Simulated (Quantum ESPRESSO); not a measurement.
# Near-edge structure at the B K edge of BRh (P6_3/mmc), part 2 of 5

What does one-electron theory with a core hole give for the B K edge of BRh (P6_3/mmc)?

Quantum ESPRESSO 7.5; X-ray absorption near-edge structure, plane-wave PAW PBEsol, one-electron final states by a Lanczos continued fraction.

So far. Step 2 (Ground state of the crystal): The mesh shows no gap, so the system is treated as a metal and the core electron is put at the Fermi level (neutral cell). Step 3 (Spectrum without a core hole, B atom 3): Main maxima below 24 eV (height): 1.1 eV (0.89), 2.5 eV (1.06), 5.6 eV (1.40), 9.5 eV (1.13), 11.8 eV (2.05) and 12.4 eV (2.06). A K edge sees empty p states on the absorber.

## (6) The atom with a core hole

Level of this step: all-electron atom with a core hole and its PAW potential, PBEsol, scalar-relativistic (Quantum ESPRESSO).

The final state has one core electron fewer, so a PAW data set is made for an atom with that hole.

B.pbesol-n-kjpaw-1sch.ld1.in reads:

```
&input
   title='B', zed=5., rel=1, iswitch=3, dft='PBESOL',
   config='1s1 2s2 2p1'
/
&inputp
   file_pseudopw='B.pbesol-n-kjpaw-1sch.UPF', author='',
   lpaw=.true.,
   pseudotype=3,
   lloc=-1,
   rcloc=1.2,
   which_augfun='PSQ',
   rmatch_augfun_nc=.true.,
   nlcc=.true.,
   new_core_ps=.true.,
   rcore=0.9,
   tm=.true.,
   zval=4,
   lgipaw_reconstruction=.true., use_paw_as_gipaw=.true.
/
4
2S  1  0  2.00  0.00  1.00  1.20  0.0
2S  1  0  0.00  3.00  1.00  1.20  0.0
2P  2  1  1.00  0.00  1.00  1.40  0.0
2P  2  1  0.00  1.50  1.00  1.40  0.0
```

Started as:

```bash
> ld1.x < B.pbesol-n-kjpaw-1sch.ld1.in > B.pbesol-n-kjpaw-1sch.ld1.out
```

What it wrote:

```text
     [... banner and references ...]
PAW data will be used for GIPAW calculation
     --------------------------- All-electron run ----------------------------

     B
     scalar relativistic calculation

     atomic number is  5.00
     dft =PBESOL   lsd =0 sic =0 latt =0  beta=0.20 tr2=1.0E-14
     Exchange-correlation= PBESOL
                           (   1   4  10   8   0   0   0)
     mesh =1059 r(mesh) = 101.04461 a.u. xmin = -7.00 dx = 0.01250
     1 Ry =  13.60569312 eV, c = 137.03599908

     n l     nl                  e(Ry)          e(Ha)          e(eV)
     1 0     1S 1( 1.00)       -17.1393        -8.5696      -233.1918
     2 0     2S 1( 2.00)        -1.7340        -0.8670       -23.5918
     2 1     2P 1( 1.00)        -1.2922        -0.6461       -17.5816

     final scf error:  8.4E-15 reached in  20 iterations

     Etot =     -33.808005 Ry,     -16.904002 Ha,    -459.981339 eV

     Ekin =      33.644927 Ry,      16.822463 Ha,     457.762550 eV
     Encl =     -76.024368 Ry,     -38.012184 Ha,   -1034.364224 eV
     Eh   =      13.272200 Ry,       6.636100 Ha,     180.577485 eV
     Exc  =      -4.700764 Ry,      -2.350382 Ha,     -63.957151 eV

     normalization and overlap integrals

     s(1S/1S) =  1.000000  <r> =   0.3102  <r2> =    0.1296  r(max) =   0.2025
     s(1S/2S) = -0.000100
     s(2S/2S) =  1.000000  <r> =   1.5715  <r2> =    2.9313  r(max) =   1.2720
     s(2P/2P) =  1.000000  <r> =   1.5003  <r2> =    2.8043  r(max) =   1.1225

     ------------------------ End of All-electron run ------------------------

     --------------------- Generating PAW atomic setup --------------------

      Generating local potential from pseudized AE potential:
      Matching radius rcloc =   1.2000

[...]
(   1   4  10   8   0   0   0)
     mesh =1059 r(mesh) = 101.04461 a.u. xmin = -7.00 dx = 0.01250
     1 Ry =  13.60569312 eV, c = 137.03599908

     n l     nl                  e(Ry)          e(Ha)          e(eV)
[...]
final scf error:  8.4E-15 reached in  20 iterations

     Etot =     -33.808005 Ry,     -16.904002 Ha,    -459.981339 eV

     Ekin =      33.644927 Ry,      16.822463 Ha,     457.762550 eV
     Encl =     -76.024368 Ry,     -38.012184 Ha,   -1034.364224 eV
     Eh   =      13.272200 Ry,       6.636100 Ha,     180.577485 eV
     Exc  =      -4.700764 Ry,      -2.350382 Ha,     -63.957151 eV

     normalization and overlap integrals

     s(1S/1S) =  1.000000  <r> =   0.3102  <r2> =    0.1296  r(max) =   0.2025
     s(1S/2S) = -0.000100
     s(2S/2S) =  1.000000  <r> =   1.5715  <r2> =    2.9313  r(max) =   1.2720
     s(2P/2P) =  1.000000  <r> =   1.5003  <r2> =    2.8043  r(max) =   1.1225

     ------------------------ End of All-electron run ------------------------

     ---------------------- Testing the pseudopotential ----------------------

     B
     scalar relativistic calculation

     atomic number is  5.00   valence charge is  4.00
     dft = SLA  PW   PSX  PSC   lsd =0 sic =0 latt =0  beta=0.20 tr2=1.0E-14
     mesh =1059 r(mesh) = 101.04461 xmin = -7.00 dx = 0.01250

     n l     nl             e AE (Ry)        e PS (Ry)    De AE-PS (Ry)
     1 0     2S   1( 2.00)       -1.73397       -1.73398        0.00001
     2 1     2P   1( 1.00)       -1.29222       -1.29223        0.00001

     eps = 4.2E-15  iter =  3

     Etot =     -33.808005 Ry,     -16.904002 Ha,    -459.981339 eV
     Etotps =   -11.855325 Ry,      -5.927662 Ha,    -161.299912 eV

     Ekin =       9.771986 Ry,       4.885993 Ha,     132.954642 eV
     Encl =     -22.204283 Ry,     -11.102142 Ha,    -302.104662 eV
     Ehrt =       5.277734 Ry,       2.638867 Ha,      71.807232 eV
     Ecxc =      -4.700762 Ry,      -2.350381 Ha,     -63.957124 eV
     (Ecc =      -0.186511 Ry,      -0.093256 Ha,      -2.537616 eV)

     ---------------------- End of pseudopotential test ----------------------
```

Run time: 0.7 s. Hardware: 1 MPI rank of Intel Xeon 6975P-C (Granite Rapids), shared host; peak memory 0.12 GiB.

## (7) Supercell with XCH, B atom 3

The holes are 5.3 Å apart. The excited electron is kept in the cell, where it fills the lowest empty states and screens the hole.

scf.in reads:

```
&control
   calculation='scf', prefix='x', pseudo_dir='../pp', outdir='tmp', tprnfor=.true.
/
&system
   ibrav=0, nat=12, ntyp=3, nbnd=75
   ecutwfc=56, ecutrho=400
   occupations='smearing', smearing='mv', degauss=0.015
/
&electrons
   conv_thr=1.2e-07, electron_maxstep=120
   mixing_beta=0.5
/
ATOMIC_SPECIES
Rh 1.0 Rh.pbesol-spn-kjpaw.UPF
B0 1.0 B.pbesol-n-kjpaw-1sch.UPF
B 1.0 B.pbesol-n-kjpaw.UPF
CELL_PARAMETERS angstrom
  3.37707028 0.00000000 4.09568486
  -1.68853514 2.92462865 4.09568486
  -1.68853514 -2.92462865 4.09568486
ATOMIC_POSITIONS crystal
Rh   0.08333333 0.41666667 0.75000000
Rh   0.41666667 0.75000000 0.08333333
Rh   0.75000000 0.08333333 0.41666667
Rh   0.58333333 0.25000000 0.91666667
Rh   0.91666667 0.58333333 0.25000000
Rh   0.25000000 0.91666667 0.58333333
B0   0.16666667 0.16666667 0.16666667
B    0.50000000 0.50000000 0.50000000
B    0.83333333 0.83333333 0.83333333
B    0.00000000 0.00000000 0.00000000
B    0.33333333 0.33333333 0.33333333
B    0.66666667 0.66666667 0.66666667
K_POINTS automatic
6 6 6 0 0 0
```

Started as:

```bash
> OMP_NUM_THREADS=1 mpirun --oversubscribe --bind-to none -np 4 pw.x -nk 4 -in scf.in > scf.out
```

What it wrote:

```text
     [... banner and references ...]
[banner, memory and clock lines left out]
using ibrav=0 with symmetry is DISCOURAGED, use correct ibrav instead

     G-vector sticks info

     bravais-lattice index     =            0
     lattice parameter (alat)  =      10.0314  a.u.
     unit-cell volume          =     818.9459 (a.u.)^3
     number of atoms/cell      =           12
     number of atomic types    =            3
     number of electrons       =       121.00
     number of Kohn-Sham states=           75
     kinetic-energy cutoff     =      56.0000  Ry
     charge density cutoff     =     400.0000  Ry
     scf convergence threshold =      1.2E-07
     mixing beta               =       0.5000
     number of iterations used =            8  plain     mixing
     Exchange-correlation= SLA  PW   PSX  PSC
                           (   1   4  10   8   0   0   0)

     celldm(1)=  10.031445  celldm(2)=   0.000000  celldm(3)=   0.000000
     celldm(4)=   0.000000  celldm(5)=   0.000000  celldm(6)=   0.000000

     crystal axes: (cart. coord. in units of alat)
               a(1) = (   0.636173   0.000000   0.771546 )
               a(2) = (  -0.318087   0.550942   0.771546 )
               a(3) = (  -0.318087  -0.550942   0.771546 )

     reciprocal axes: (cart. coord. in units 2 pi/alat)
               b(1) = (  1.047932 -0.000000  0.432033 )
               b(2) = ( -0.523966  0.907536  0.432033 )
               b(3) = ( -0.523966 -0.907536  0.432033 )

     PseudoPot. #1 for Rh:     Pseudo is Projector augmented-wave + core cor, Zval = 17.0

     ../pp/B.pbesol-n-kjpaw-1sch.UPF
     Pseudo is Projector augmented-wave + core cor, Zval =  4.0
[...]
ethr =  1.79E-10,  avg # of iterations =  1.7

     negative rho (up, down):  5.729E-04 0.000E+00

     End of self-consistent calculation

          k = 0.0000 0.0000 0.0000 (  5737 PWs)   bands (ev):

   -59.5518 -59.5173 -59.5173 -59.5172 -59.5172 -59.4904 -27.6363 -27.6251
   -27.6251 -27.6181 -27.6153 -27.6153 -27.5835 -27.5835 -27.5322 -27.5156
   -27.4839 -27.4726 -27.4726 -27.2579 -27.2579 -27.2461 -27.2461 -27.1265
[...]
17.5767  17.5767  17.6196  17.6196  19.1271  20.1108  20.1323  20.4418
    20.5740  22.2051  22.2051  22.6122  22.6122  24.4494  24.6827  24.6827
    24.8624  25.8071  25.8072

     [... bands of 39 further k-points ...]

     the Fermi energy is    19.8558 ev

!    total energy              =   -2862.13677381 Ry
     total all-electron energy =    -57667.209690 Ry
     estimated scf accuracy    <          6.0E-09 Ry
     smearing contrib. (-TS)   =      -0.00055346 Ry
     internal energy E=F+TS    =   -2862.13622035 Ry

     The total energy is F=E-TS. E is the sum of the following terms:
     one-electron contribution =    -372.70954612 Ry
     hartree contribution      =     274.05740022 Ry
     xc contribution           =    -195.23271714 Ry
     ewald contribution        =   -1090.17058542 Ry
     one-center paw contrib.   =   -1478.08077189 Ry

     convergence has been achieved in  11 iterations

     negative rho (up, down):  5.729E-04 0.000E+00

     Forces acting on atoms (cartesian axes, Ry/au):

     atom    1 type  1   force =     0.00022775   -0.01080454   -0.00073439
     atom    2 type  1   force =    -0.00947088    0.00520503   -0.00073439
     atom    3 type  1   force =     0.00924313    0.00559951   -0.00073439
[...]
atom   11 type  3   force =     0.00000000   -0.00000000   -0.00326223
     atom   12 type  3   force =    -0.00000000    0.00000000   -0.00000000

     Total force =     0.026934     Total SCF correction =     0.000730

     XML data file, charge density, pseudopotentials, collected wavefunctions
```

It took 62 s on 4 MPI ranks; peak memory 0.29 GiB; 4.1 min of CPU time.

Energy with the hole: -784602.358 eV, cores included.

[end of part 2 of 5]

[Banner, clock and machine lines of the logs are left out without a mark of their own.]

[Logs are printed without paths, hosts, clocks, repeated set-up lines and the standing remarks that a program may print on its own settings, such as how far it seeks lower states.]

[Hosts, paths, dates, database ids (printed as entryN), source tags and the programs' standing remarks are cut or masked in the printed files.]

[Lists of maxima count a maximum above −3 eV only where it reaches 4 % of the highest in the window and stands out from its surroundings by 2 % of it (1.5 % where it reaches 55 %); shoulders and weaker maxima are passed over, and of the rest the first, up to two pre-edge ones and the few strongest are named.]
